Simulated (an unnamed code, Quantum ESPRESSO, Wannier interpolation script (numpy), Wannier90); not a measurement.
# BaHg in the unnamed code and in Quantum ESPRESSO with Wannier90, part 2 of 2

The same cell of BaHg goes through two programs. Which numbers are robust?

unnamed code, and Quantum ESPRESSO with Wannier90; PBEsol, plane waves, spinors with spin–orbit coupling; Wannier interpolation.

So far. Step 4 (Interpolation on dense meshes): On the meshes from coarse to fine the spin Hall component z:xy at 300 K reads 63, 63 and 63 (hbar/e) S/cm. The last step changes it by under 1 %, so at the Fermi energy the sum has settled for this model. Step 5 (The state with spin–orbit coupling, Quantum ESPRESSO): The run, held to time reversal, converged; its Fermi energy lies at 10.07 eV on this program's zero.

## Step 9: Interpolation on dense meshes

Level of this step: Wannier interpolation of PBEsol plane-wave DFT on spinors with spin-orbit coupling, PseudoDojo norm-conserving fully relativistic potentials; rigid bands, intrinsic parts (Wannier interpolation script (numpy)).

The same sums are made on Wannier90's model.

A script takes Wannier90's subspace and gauge as they are, with no iterations of its own, and reads the exact spin matrices. Pairs of states closer than 0.02 eV are damped in the spin and orbital sums (the key broadening serves the optics alone). Meshes are rounded to multiples of the Wannier mesh, and the results are averaged over the point group, which imposes its zeros and equalities. The key l_leaves_out drops the listed p shells from the orbital operator. 

berry.in

```
seed = w
model = wannier90
reduce_mesh = true
fermi_energy = 10.06920
temperature = 300
threads = 2
electrons = 14
meshes = 24 24 24  52 52 52  76 76 76
outer_window = 1.74 33.8
frozen_window = 1.74 13.07
l_leaves_out = 2 5  # p shells of the metals
broadening = 0.05
```

Command:

```
> python berry.py berry.in
```

The log of the run:

```text
Wannier interpolation of Berry-phase quantities

 bands 74, functions 36, k-points 64 (4 4 4), neighbours 6
 states in the outer window: 66 to 72; frozen: 18 to 22
 subspace: Omega_I = 52.2367 A^2 [...]; least singular value of the projections 1.52e-02; [...]; share on the trial orbitals 0.9141
 total spread 89.2452 A^2
   n      centre (A)                     spread (A^2)
   1    0.0000    0.0000    0.0000     4.3204
   2    0.0000    0.0000    0.0000     4.3204
   3    0.0000    0.0000    0.0000     4.8409
   4    0.0000    0.0000    0.0000     4.8409
   5    0.0000    0.0000    0.0000     4.8416
   6    0.0000    0.0000    0.0000     4.8416
[...]
sums are averaged over 96 operations of the point group (48 with time reversal)
 Fermi level of the model for 14 electrons at 300 K: 9.9618 eV (-107 meV from the typed one)
 model ready after 6 s

 anomalous Hall conductivity at the Fermi level (S/cm)
   mesh            T = 0: yz          zx          xy    |  T: yz          zx          xy       seconds   points summed
   24   24   24          0.0         0.0         0.0  |         0.0         0.0         0.0      20.0     13824
   52   52   52          0.0         0.0         0.0  |         0.0         0.0         0.0       8.0      5376
   76   76   76          0.0         0.0         0.0  |         0.0         0.0         0.0      20.4     14080
 mesh 24 24 24: spin Hall z:xy x:yz y:zx      53.9      53.9      53.9; orbital    1280.0    1280.0    1280.0; Nernst   0.000   0.000   0.000
 mesh 52 52 52: spin Hall z:xy x:yz y:zx      54.0      54.0      54.0; orbital    1279.9    1279.9    1279.9; Nernst   0.000   0.000   0.000
 mesh 76 76 76: spin Hall z:xy x:yz y:zx      53.8      53.8      53.8; orbital    1280.0    1280.0    1280.0; Nernst   0.000   0.000   0.000
 largest part removed by the averaging on the shifted mesh 24 24 24 (noise of model and mesh): ahc 0, shc 3, ohc 4

 at the Fermi level, T = 300 K: states below 14.000, density of states 1.340 /eV a cell
[...]
plasma energies xx yy zz (eV):    4.382    4.382    4.382
[...]
spin Hall conductivity ((hbar/e) S/cm); rows current, columns field
   x         0.0        0.0        0.0
             0.0        0.0       53.8
             0.0      -53.8        0.0
   y         0.0        0.0      -53.8
             0.0        0.0        0.0
            53.8        0.0        0.0
   z         0.0       53.8        0.0
           -53.8        0.0        0.0
             0.0        0.0        0.0
 orbital (atom-centred) Hall conductivity ((hbar/e) S/cm); rows current, columns field
   x         0.0        0.0        0.0
             0.0        0.0     1280.0
             0.0    -1280.0        0.0
   y         0.0        0.0    -1280.0
             0.0        0.0        0.0
          1280.0        0.0        0.0
   z         0.0     1280.0        0.0
         -1280.0        0.0        0.0
             0.0        0.0        0.0
[...]
done after 54 s
```

The job ended after 55 s (2 threads of Arm Neoverse V1, shared host; peak memory 0.36 GiB).

Counting electrons on the dense mesh moves the Fermi energy by -107 meV from the typed one; the mesh and smearing of the self-consistent run and the miss of the model all enter. All sums of the script use the moved value.

The model follows the run's bands within 1.5 eV of the Fermi energy to 20 meV r.m.s. and 85 meV at worst, inside the 50 and 400 meV that were set as limits.

On the meshes from coarse to fine the spin Hall component z:xy at 300 K reads 54, 54 and 54 (hbar/e) S/cm. The last step changes it by under 1 %, so at the Fermi energy the sum has settled for this model.

## Step 10: Side by side

Potentials: PAW in the unnamed code, norm-conserving in Quantum ESPRESSO. Cutoffs 420 and 612.3 eV, self-consistent meshes 5×5×5 and 5×5×5, smearing 0.05 and 0.05 eV.

| quantity | unnamed code | Quantum ESPRESSO |
| --- | --- | --- |
| spin Hall conductivity ((hbar/e) S/cm) | 63 | 54 |
| miss along the path near the Fermi energy, r.m.s. (eV) | 0.03239 | 0.0203 |

The runs together, line z:xy. Spin Hall conductivity, z:xy against shift of the Fermi energy, zero at the neutral filling; values in (hbar/e) S/cm:

| shift of the Fermi energy (eV) | unnamed code | Quantum ESPRESSO |
| --- | --- | --- |
| -1.50 | -1.1 | -3.2 |
| -1.35 | 12.6 | 11.7 |
| -1.20 | 35.3 | 35.8 |
| -1.05 | 53.2 | 54 |
| -0.95 | 42.1 | 40.6 |
| -0.80 | 0.9 | 0.3 |
| -0.65 | -14.9 | -13.5 |
| -0.50 | -16.2 | -12.2 |
| -0.35 | 2.6 | 7.4 |
| -0.20 | 28.8 | 31.1 |
| -0.05 | 54.4 | 48.6 |
| 0.00 | 63.2 | 53.8 |
| 0.05 | 71.9 | 58.7 |
| 0.20 | 101 | 72.9 |
| 0.35 | 142 | 93.8 |
| 0.50 | 217 | 142 |
| 0.65 | 299 | 212 |
| 0.80 | 234 | 254 |
| 0.95 | -45.9 | 122 |
| 1.05 | -37.9 | -29.5 |
| 1.20 | -1.5 | 46.6 |
| 1.35 | 33.5 | 96.3 |
| 1.50 | -39.8 | -19.8 |

## Step 11: By hand

The volume an atom is 36.48 Å³, and its cube root, d = 3.32 Å, serves as a length scale. One conductance quantum over that length gives (e²/h)/d = 3.874×10⁻⁵ S / 3.32×10⁻⁸ cm = 1167 S/cm. The computed 54 (ħ/e) × S/cm is 0.05 of that. For a sample with a resistivity of 50 μΩ cm (σ = 2×10⁴ S/cm, a value assumed for the example) the spin Hall angle, θ = (2e/ħ) σ_s/σ, would be 2 × 54/20000 = 0.54 %; authors who leave out the factor 2 quote half of that.

## Step 12: What came out

```yaml
spin_hall_conductivity_dft: 63 (hbar/e) S/cm
spin_hall_conductivity_quantum_espresso: 54 (hbar/e) S/cm
```

In words: The spin Hall conductivities, 63 and 54, differ by 14 % of the larger. Over the scan the two curves (z:xy) lie furthest apart at a shift of 0.90 eV (-3.7 against 220), which is 71 % of the larger curve's peak. Both models are summed by one script on like meshes, so this tests the states and the Wannier functions, not the sum. The spin operators differ too: projected for the unnamed code, exact for Quantum ESPRESSO. postw90, at 0 K, on coarse meshes and at the typed Fermi energy (+107 meV from the one used above), gives a spin Hall component z:xy of 19.4 on 12×12×12; sums at 0 K on such meshes scatter, so these are rough checks. The orbital Hall values in the logs, 1348 and 1280, rest on different operators (the key l_leaves_out is set in one alone) and can't be compared. Only the intrinsic part is computed; wherever there are carriers, scattering adds side-jump and skew parts of either sign. The cell comes from a database of computed structures and need not be a phase that has been made.

[Logs and program files are shortened in this print: banners, set-up blocks, solver, clock and traceback lines can be left out without a mark of their own.]

[Logs are printed without paths, hosts, clocks, repeated set-up lines and the standing remarks that a program may print on its own settings, such as how far it seeks lower states.]

[Hosts, paths, dates, database ids (printed as entryN), source tags and the programs' standing remarks are cut or masked in the printed files.]

[Where a cell is said to come from a database of computed structures, the database is the Materials Project.]

[Lattice constants of own cells that a recipe calls measured were typed without a cited source.]

[This study's Quantum ESPRESSO runs used version 7.5.]
